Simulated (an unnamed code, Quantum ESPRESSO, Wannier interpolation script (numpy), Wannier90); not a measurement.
# InSb: spin Hall conductivity from Wannier functions, part 2 of 2

How well does InSb turn a charge current into a spin current?

Quantum ESPRESSO and Wannier90; PBE, plane waves, spinors with spin–orbit coupling; Wannier interpolation.

So far. Step 2 (Self-consistent run): The run, held to time reversal, converged; its Fermi energy lies at 10.12 eV on this program's zero.

## (7) Check of the interpolation

Level of this step: PBE plane-wave DFT on spinors with spin-orbit coupling, PseudoDojo norm-conserving fully relativistic potentials; Wannier interpolation (Wannier90).

Before any sum the model is held against the path.

Input file w.win:

```
(the same file with)
geninterp = true
```

Launch:

```
OMP_NUM_THREADS=1 postw90.x w > geninterp.out
```

The program printed:

```text
[excerpt: banners, tables of k-points and intermediate centres left out]
                                    SYSTEM
                                    ------
                              Lattice Vectors (Ang)
                    a_1    -2.944740   2.944740   1.636377
                    a_2     2.944740  -2.944740   1.636377
                    a_3     2.944740   2.944740  -1.636377
                   Unit Cell Volume:      56.75933  (Ang^3)
                        Reciprocal-Space Vectors (Ang^-1)
                    b_1     0.000000   1.066849   1.919846
                    b_2     1.066849   0.000000   1.919846
                    b_3     1.066849   1.066849  -0.000000
 *----------------------------------------------------------------------------*
 |   Site       Fractional Coordinate          Cartesian Coordinate (Ang)     |
 +----------------------------------------------------------------------------+
 | in   1   0.25000   0.75000   0.50000   |    2.94474  -0.00000   0.81819    |
 | sb   1   0.00000   0.00000   0.00000   |    0.00000   0.00000   0.00000    |
 *----------------------------------------------------------------------------*
 *-------------------------------- POSTW90 -----------------------------------*
 |  Number of Wannier Functions               :                16             |
 |  Number of electrons per state             :                 1             |
 |  Scissor shift applied to conduction bands :             0.000             |
 |  Number of valence bands                   :       not defined             |
 |  Fermi energy (eV)                         :             0.000             |
 |  Output verbosity (1=low, 5=high)          :                 1             |
 |  Timing Level (1=low, 5=high)              :                 1             |
[... cut ...]
 *----------------------------------------------------------------------------*
 *------------------------Generic Band Interpolation--------------------------*
 |  Compute Properties at given k-points      :                 T             |
 |  Calculate band gradients                  :                 F             |
 |  Write data into a single file             :                 T             |
 *----------------------------------------------------------------------------*
 *---------------------------------- K-MESH ----------------------------------*
 +----------------------------------------------------------------------------+
 |                    Distance to Nearest-Neighbour Shells                    |
 |                    ------------------------------------                    |
 |          Shell             Distance (Ang^-1)          Multiplicity         |
 |          -----             -----------------          ------------         |
 +----------------------------------------------------------------------------+
 | The b-vectors are chosen automatically                                     |
 | SVD found small singular value, Rejecting this shell and trying the next   |
 | The following shells are used:                       1,  3                 |
 +----------------------------------------------------------------------------+
 |                        Shell   # Nearest-Neighbours                        |
 |                        -----   --------------------                        |
 |                          1               4                                 |
 |                          2               8                                 |
 +----------------------------------------------------------------------------+
 | Completeness relation is fully satisfied [Eq. (B1), PRB 56, 12847 (1997)]  |
 +----------------------------------------------------------------------------+
 |                  b_k Vectors (Ang^-1) and Weights (Ang^2)                  |
 |                  ----------------------------------------                  |
 |            No.         b_k(x)      b_k(y)      b_k(z)        w_b           |
 |            ---        --------------------------------     --------        |
 +----------------------------------------------------------------------------+
 |                           b_k Directions (Ang^-1)                          |
 |                           -----------------------                          |
 |            No.           x           y           z                         |
 |            ---        --------------------------------                     |
 +----------------------------------------------------------------------------+
 Reading restart information from file w.chk :
 written on   at 21:05:46 ... done
 *---------------------------------------------------------------------------*
 |                      Generic Band Interpolation routines                  |
 *---------------------------------------------------------------------------*
 |                                All done.                                  |
 *---------------------------------------------------------------------------*
 *===========================================================================*
 *===========================================================================*
 All done: postw90 exiting
```

Wannier model against the run's bands. The electronic bands at the labelled points (eV, zero at the Fermi level; # counts the bands kept):

```csv
point,#3,#4,#5,#6,#7,#8,#9,#10
Γ,-2.11,-2.11,-1.68,-1.68,4.34,4.34,6.28,6.28
halfway,-1.35,-1.34,0.02,0.03,3.42,3.74,4.07,4.40
X,-0.27,-0.27,1.75,1.75,1.97,1.97,2.07,2.07
halfway,-3.01,-3.00,-1.97,-1.94,3.53,3.62,5.38,5.48
M,-4.49,-4.49,-4.35,-4.35,3.34,3.34,5.23,5.23
halfway,-3.41,-3.40,0.32,0.36,3.24,3.48,3.86,4.08
Γ,-2.11,-2.11,-1.68,-1.68,4.34,4.34,6.28,6.28
halfway,-1.31,-1.31,-0.73,-0.73,-0.64,-0.64,1.77,1.77
Z,-2.94,-2.94,-2.75,-2.75,-2.62,-2.62,3.69,3.69
halfway,-2.13,-2.13,-1.20,-1.20,-0.91,-0.91,2.39,2.39
Z0,-2.94,-2.94,-2.75,-2.75,-2.62,-2.62,3.69,3.69
```

The same for DFT:

```csv
point,#3,#4,#5,#6,#7,#8,#9,#10
Γ,-2.11,-2.11,-1.68,-1.68,3.43,3.43,4.33,4.33
X,-0.31,-0.31,1.73,1.73,1.95,1.95,2.05,2.05
M,-4.53,-4.53,-4.41,-4.41,3.37,3.37,5.49,5.49
Γ,-2.11,-2.11,-1.68,-1.68,3.43,3.43,4.33,4.33
Z,-2.95,-2.95,-2.76,-2.76,-2.61,-2.61,3.43,3.43
Z0,-2.95,-2.95,-2.76,-2.76,-2.61,-2.61,3.43,3.43
```

Numbers from this step:

```
miss along the path near the Fermi energy, r.m.s.  : 0.0388 eV
miss along the path near the Fermi energy, largest : 0.1017 eV
```

## (8) Interpolation on dense meshes

Now the model is summed over the zone. Several meshes show the convergence; the finer ones use the symmetry of the state to skip equivalent points.

A script takes Wannier90's subspace and gauge as they are, with no iterations of its own, and reads the exact spin matrices. Pairs of states closer than 0.02 eV are damped in the spin and orbital sums (the key broadening serves the optics alone). Meshes are rounded to multiples of the Wannier mesh, and the results are averaged over the point group, which imposes its zeros and equalities. 

Input file berry.in:

```
seed = w
model = wannier90
reduce_mesh = true
fermi_energy = 10.11883
temperature = 300
threads = 2
electrons = 8
meshes = 30 30 30  65 65 65  95 95 95
outer_window = -1.24 21.05
frozen_window = -1.24 13.12
broadening = 0.1
plane = -0.0 -0.5 -0.5  0 1 0  0 0 1
plane_points = 61
node_window = 0.2
node_mesh = 14
```

Launch:

```
python berry.py berry.in
```

The program printed:

```text
Wannier interpolation of Berry-phase quantities

 bands 26, functions 16, k-points 125 (5 5 5), neighbours 12
 states in the outer window: 16 to 24; frozen: 8 to 12
 subspace: Omega_I = 30.8104 A^2 [...]; least singular value of the projections 4.30e-01; [...]; share on the trial orbitals 0.9644
 total spread 45.5392 A^2
   n      centre (A)                     spread (A^2)
   1    2.9447    0.0000    0.8182     2.2322
   2    2.9447    0.0000    0.8182     2.2322
   3    2.9447    0.0000    0.8182     3.3638
   4    2.9447    0.0000    0.8182     3.3638
   5    2.9447    0.0000    0.9876     3.7400
   6    2.9447    0.0000    0.9876     3.7400
[...]
sums are averaged over 16 operations of the point group (8 with time reversal)
 Fermi level of the model for 8 electrons at 300 K: 10.1754 eV (+57 meV from the typed one)
 model ready after 4 s

 anomalous Hall conductivity at the Fermi level (S/cm)
   mesh            T = 0: yz          zx          xy    |  T: yz          zx          xy       seconds   points summed
   30   30   30          0.0         0.0         0.0  |         0.0         0.0         0.0       7.7     27000
   65   65   65          0.0         0.0         0.0  |         0.0         0.0         0.0       7.0     24500
   95   95   95          0.0         0.0         0.0  |         0.0         0.0         0.0      19.7     68750
 mesh 30 30 30: spin Hall z:xy x:yz y:zx     621.2     177.3     481.7; orbital   -1348.3    1185.4     -25.3; Nernst   0.000   0.000   0.000
 mesh 65 65 65: spin Hall z:xy x:yz y:zx     647.5     169.7     518.7; orbital   -1354.8    1218.7     -33.9; Nernst   0.000   0.000   0.000
 mesh 95 95 95: spin Hall z:xy x:yz y:zx     652.5     168.7     532.2; orbital   -1353.5    1220.7     -27.2; Nernst   0.000   0.000   0.000
 largest part removed by the averaging on the shifted mesh 30 30 30 (noise of model and mesh): ahc 1, shc 24, ohc 3

 at the Fermi level, T = 300 K: states below 8.000, density of states 0.834 /eV a cell
[...]
plasma energies xx yy zz (eV):    7.515    7.515    8.089
[...]
spin Hall conductivity ((hbar/e) S/cm); rows current, columns field
   x         0.0        0.0        0.0
             0.0        0.0      168.7
             0.0     -532.2        0.0
   y         0.0        0.0     -168.7
             0.0        0.0        0.0
           532.2        0.0        0.0
   z         0.0      652.5        0.0
          -652.5        0.0        0.0
             0.0        0.0        0.0
 orbital (atom-centred) Hall conductivity ((hbar/e) S/cm); rows current, columns field
   x         0.0        0.0        0.0
             0.0        0.0     1220.7
             0.0       27.2        0.0
   y         0.0        0.0    -1220.7
             0.0        0.0        0.0
           -27.2        0.0        0.0
   z         0.0    -1353.5        0.0
          1353.5        0.0        0.0
             0.0        0.0        0.0
 Berry curvature dipole D_ab:   0.0000   0.0608   0.0000   0.0608   0.0000   0.0000   0.0000   0.0000   0.0000

[...]
curvature map on 61 x 61 points: largest |Omega| x y z (A^2)      185.0      187.1      153.9

 touching points of neighbouring bands within 0.2 eV: 3 found (1 s; the search isn't exhaustive)
    k (fractional)              lower band  E-EF (eV)  Chern number
   0.3561   0.0248  -0.3561        9      -0.126 line or unresolved
   0.0169   0.3428  -0.0169        9       0.151 line or unresolved
   0.3443   0.0170  -0.0170        9       0.129 line or unresolved

 done after 40 s
```

The job ended after 41 s (2 threads; peak memory 0.17 GiB).

Counting electrons on the dense mesh moves the Fermi energy by +57 meV from the typed one; the mesh and smearing of the self-consistent run and the miss of the model all enter. All sums of the script use the moved value.

The model follows the run's bands within 1.5 eV of the Fermi energy to 39 meV r.m.s. and 102 meV at worst, inside the 50 and 400 meV that were set as limits.

On the meshes from coarse to fine the spin Hall component z:xy at 300 K reads 621, 648 and 652 (hbar/e) S/cm. The last step changes it by under 1 %, so at the Fermi energy the sum has settled for this model.

T = 300 K, mesh [95, 95, 95]. The spin Hall conductivity by shift of the Fermi energy, zero at the neutral filling; values in (hbar/e) S/cm:

```csv
shift of the Fermi energy (eV),z:xy,x:yz,y:zx
-1.50,826,-74.1,155
-1.35,877,53.4,282
-1.20,955,128,401
-1.05,898,109,388
-0.95,855,109,374
-0.80,765,110,377
-0.65,725,125,372
-0.50,745,149,401
-0.35,709,196,485
-0.20,678,195,527
-0.05,662,175,525
0.00,652,169,532
0.05,651,164,526
0.20,625,166,544
0.35,552,229,609
0.50,374,256,626
0.65,177,242,608
0.80,81.1,230,556
0.95,81.1,247,518
1.05,104,269,523
1.20,158,295,540
1.35,349,255,451
1.50,464,124,237
```

Sign(Ω) log10(1 + |Ω|/Å²), Ω along z of the filled states over k along [0.0, 1.0, 0.0] and k along [0.0, 0.0, 1.0].

Values, 12 rows by 16 columns, each cell a mean:
```
 0.00  0.01  0.57  0.52  0.63 -0.15 -0.46 -0.31  0.48  0.72  0.36 -0.91 -0.57 -0.50  0.01  0.10
 0.11  0.00  0.24  0.40  0.34 -0.08 -0.23 -0.16  0.34  0.55  0.32 -1.09 -0.49  0.28  0.21  0.22
 0.01 -0.28 -0.61  0.03  0.21 -0.12 -0.21 -0.17  0.19  0.28  0.12 -0.82 -0.50  0.47  0.59  0.30
 0.10 -0.33 -0.93 -0.94 -0.40 -0.03 -0.05 -0.01  0.08  0.22  0.11 -0.49 -0.53 -0.28  0.21  0.25
 0.04 -0.38 -0.98 -1.48 -0.70  0.01 -0.01 -0.01  0.01  0.08  0.11 -0.24 -0.44 -0.57  0.00  0.23
 0.03  0.00 -0.51 -0.60 -0.53  0.02  0.00  0.00  0.00  0.02  0.04 -0.19 -0.27 -0.35  0.03  0.06
-0.06 -0.03  0.35  0.27  0.19 -0.04 -0.02  0.00  0.00  0.00 -0.02  0.53  0.60  0.51  0.00 -0.03
-0.23  0.00  0.57  0.44  0.24 -0.11 -0.08 -0.01  0.01  0.01 -0.01  0.70  1.48  0.98  0.38 -0.04
-0.25 -0.21  0.28  0.53  0.49 -0.11 -0.22 -0.08  0.01  0.05  0.03  0.40  0.94  0.93  0.33 -0.10
-0.30 -0.59 -0.47  0.50  0.82 -0.12 -0.28 -0.19  0.17  0.21  0.12 -0.21 -0.03  0.61  0.28 -0.01
-0.22 -0.21 -0.28  0.49  1.09 -0.32 -0.55 -0.34  0.16  0.23  0.08 -0.34 -0.40 -0.24  0.00 -0.11
-0.10 -0.01  0.50  0.57  0.91 -0.36 -0.72 -0.48  0.31  0.46  0.15 -0.63 -0.52 -0.57 -0.01  0.00
```
Columns: k along [0.0, 1.0, 0.0] from -0.5 to 0.5; rows upwards: k along [0.0, 0.0, 1.0] from -0.5 to 0.5.

Touching points found near the Fermi energy:

```csv
k1,k2,k3,lower band of the model,E - EF (eV),Chern number (0: line or unresolved)
0.3561,0.0248,-0.3561,9,-0.126,0
0.0169,0.3428,-0.0169,9,0.151,0
0.3443,0.017,-0.017,9,0.129,0
```

## (9) Spin Hall conductivity by postw90

postw90 gives one component by its own formula, as a check of size and sign.

Input file w.win:

```
(the same file with)
berry = true
berry_task = shc
shc_method = qiao
berry_kmesh = 25 25 25
shc_alpha = 1
shc_beta = 2
shc_gamma = 3
kubo_adpt_smr = false
kubo_smr_fixed_en_width = 0.05
fermi_energy_min = 9.1188
fermi_energy_max = 11.1188
fermi_energy_step = 0.1
```

Launch:

```
OMP_NUM_THREADS=1 mpirun -n 2 postw90.x w > shc.out
```

The program printed:

```text
[excerpt: banners, tables of k-points and intermediate centres left out]
                                    SYSTEM
                                    ------
                              Lattice Vectors (Ang)
                    a_1    -2.944740   2.944740   1.636377
                    a_2     2.944740  -2.944740   1.636377
                    a_3     2.944740   2.944740  -1.636377
                   Unit Cell Volume:      56.75933  (Ang^3)
                        Reciprocal-Space Vectors (Ang^-1)
                    b_1     0.000000   1.066849   1.919846
                    b_2     1.066849   0.000000   1.919846
                    b_3     1.066849   1.066849  -0.000000
 *----------------------------------------------------------------------------*
 |   Site       Fractional Coordinate          Cartesian Coordinate (Ang)     |
 +----------------------------------------------------------------------------+
 | in   1   0.25000   0.75000   0.50000   |    2.94474  -0.00000   0.81819    |
 | sb   1   0.00000   0.00000   0.00000   |    0.00000   0.00000   0.00000    |
 *----------------------------------------------------------------------------*
 *-------------------------------- POSTW90 -----------------------------------*
 |  Number of Wannier Functions               :                16             |
 |  Number of electrons per state             :                 1             |
 |  Scissor shift applied to conduction bands :             0.000             |
 |  Number of valence bands                   :       not defined             |
 |  Fermi energy     :      21 steps from    9.119 to   11.119 eV             |
 |  Output verbosity (1=low, 5=high)          :                 1             |
 |  Timing Level (1=low, 5=high)              :                 1             |
[... cut ...]
 +----------------------------------------------------------------------------+
 | Completeness relation is fully satisfied [Eq. (B1), PRB 56, 12847 (1997)]  |
 +----------------------------------------------------------------------------+
 |                  b_k Vectors (Ang^-1) and Weights (Ang^2)                  |
 |                  ----------------------------------------                  |
 |            No.         b_k(x)      b_k(y)      b_k(z)        w_b           |
 |            ---        --------------------------------     --------        |
 +----------------------------------------------------------------------------+
 |                           b_k Directions (Ang^-1)                          |
 |                           -----------------------                          |
 |            No.           x           y           z                         |
 |            ---        --------------------------------                     |
 +----------------------------------------------------------------------------+
 Reading restart information from file w.chk :
 written on   at 21:05:46 ... done
 Reading overlaps from w.mmn in get_AA_R
 Reading spin matrices from w.spn in get_SS_R : Created
 Reading spin matrices from w.spn in get_SHC_R : Created
 Reading overlaps from w.mmn in get_SHC_R
 Properties calculated in module  b e r r y
   * Spin Hall Conductivity
     Qiao's SHC (Phys.Rev.B 98.214402)
     Fermi energy scan
 Calculation started
 Interpolation grid: 25 25 25
 Using fixed smearing
       fixed smearing width    0.050 eV
 Output data files related to Spin Hall conductivity:
   * w-shc-fermiscan.dat
 All done: postw90 exiting
```

T = 0 K, mesh [25, 25, 25]. Table of spin Hall conductivity, z:xy by shift of the Fermi energy, zero at the Fermi energy typed for the model:

```csv
shift of the Fermi energy (eV),"spin Hall conductivity, z:xy ((hbar/e) S/cm)"
-1.000,784
-0.900,511
-0.800,853
-0.700,645
-0.600,627
-0.500,482
-0.400,574
-0.300,590
-0.200,788
-0.100,736
0.000,589
0.100,516
0.200,470
0.300,599
0.400,273
0.500,301
0.600,227
0.700,248
0.800,34
0.900,263
1.000,-133
```

The scan is centred on the Fermi energy typed for the model. At zero temperature and on this coarse mesh it is a rough check: at zero shift it gives 589, and the dense sum at 300 K gave 652 for this component, at a Fermi energy moved by +57 meV. The two also damp close pairs of states differently (0.05 and 0.02 eV), which matters where spin–orbit splittings are that small.

## (10) Size in conductance quanta

The volume an atom is 28.38 Å³, and its cube root, d = 3.05 Å, serves as a length scale. One conductance quantum over that length gives (e²/h)/d = 3.874×10⁻⁵ S / 3.05×10⁻⁸ cm = 1270 S/cm. The computed 652 (ħ/e) × S/cm is 0.51 of that. For a sample with a resistivity of 50 μΩ cm (σ = 2×10⁴ S/cm, a value assumed for the example) the spin Hall angle, θ = (2e/ħ) σ_s/σ, would be 2 × 652/20000 = 6.5 %; authors who leave out the factor 2 quote half of that.

## (11) Results

* spin Hall conductivity z:xy (spin:current,field) at 300 K: 652 (hbar/e) S/cm
* orbital Hall conductivity z:xy at 300 K, atom-centred L of all projected shells: -1354 (hbar/e) S/cm
* Wannier functions: 16, miss along the path 39 meV r.m.s. near the Fermi energy

What this shows: The spin Hall conductivity z:xy is 652 (hbar/e) S/cm, a sizeable value. The curvature on the map reaches about 154 Å². Only the intrinsic part is computed; wherever there are carriers, scattering adds side-jump and skew parts of either sign. The cell comes from a database of computed structures and need not be a phase that has been made.

[Logs and program files are shortened in this print: banners, set-up blocks, solver, clock and traceback lines can be left out without a mark of their own.]

[Logs are printed without paths, hosts, clocks, repeated set-up lines and the standing remarks that a program may print on its own settings, such as how far it seeks lower states.]

[Hosts, paths, dates, database ids (printed as entryN), source tags and the programs' standing remarks are cut or masked in the printed files.]

[Where a cell is said to come from a database of computed structures, the database is the Materials Project.]

[Lattice constants of own cells that a recipe calls measured were typed without a cited source.]

[This study's Quantum ESPRESSO runs used version 7.5.]
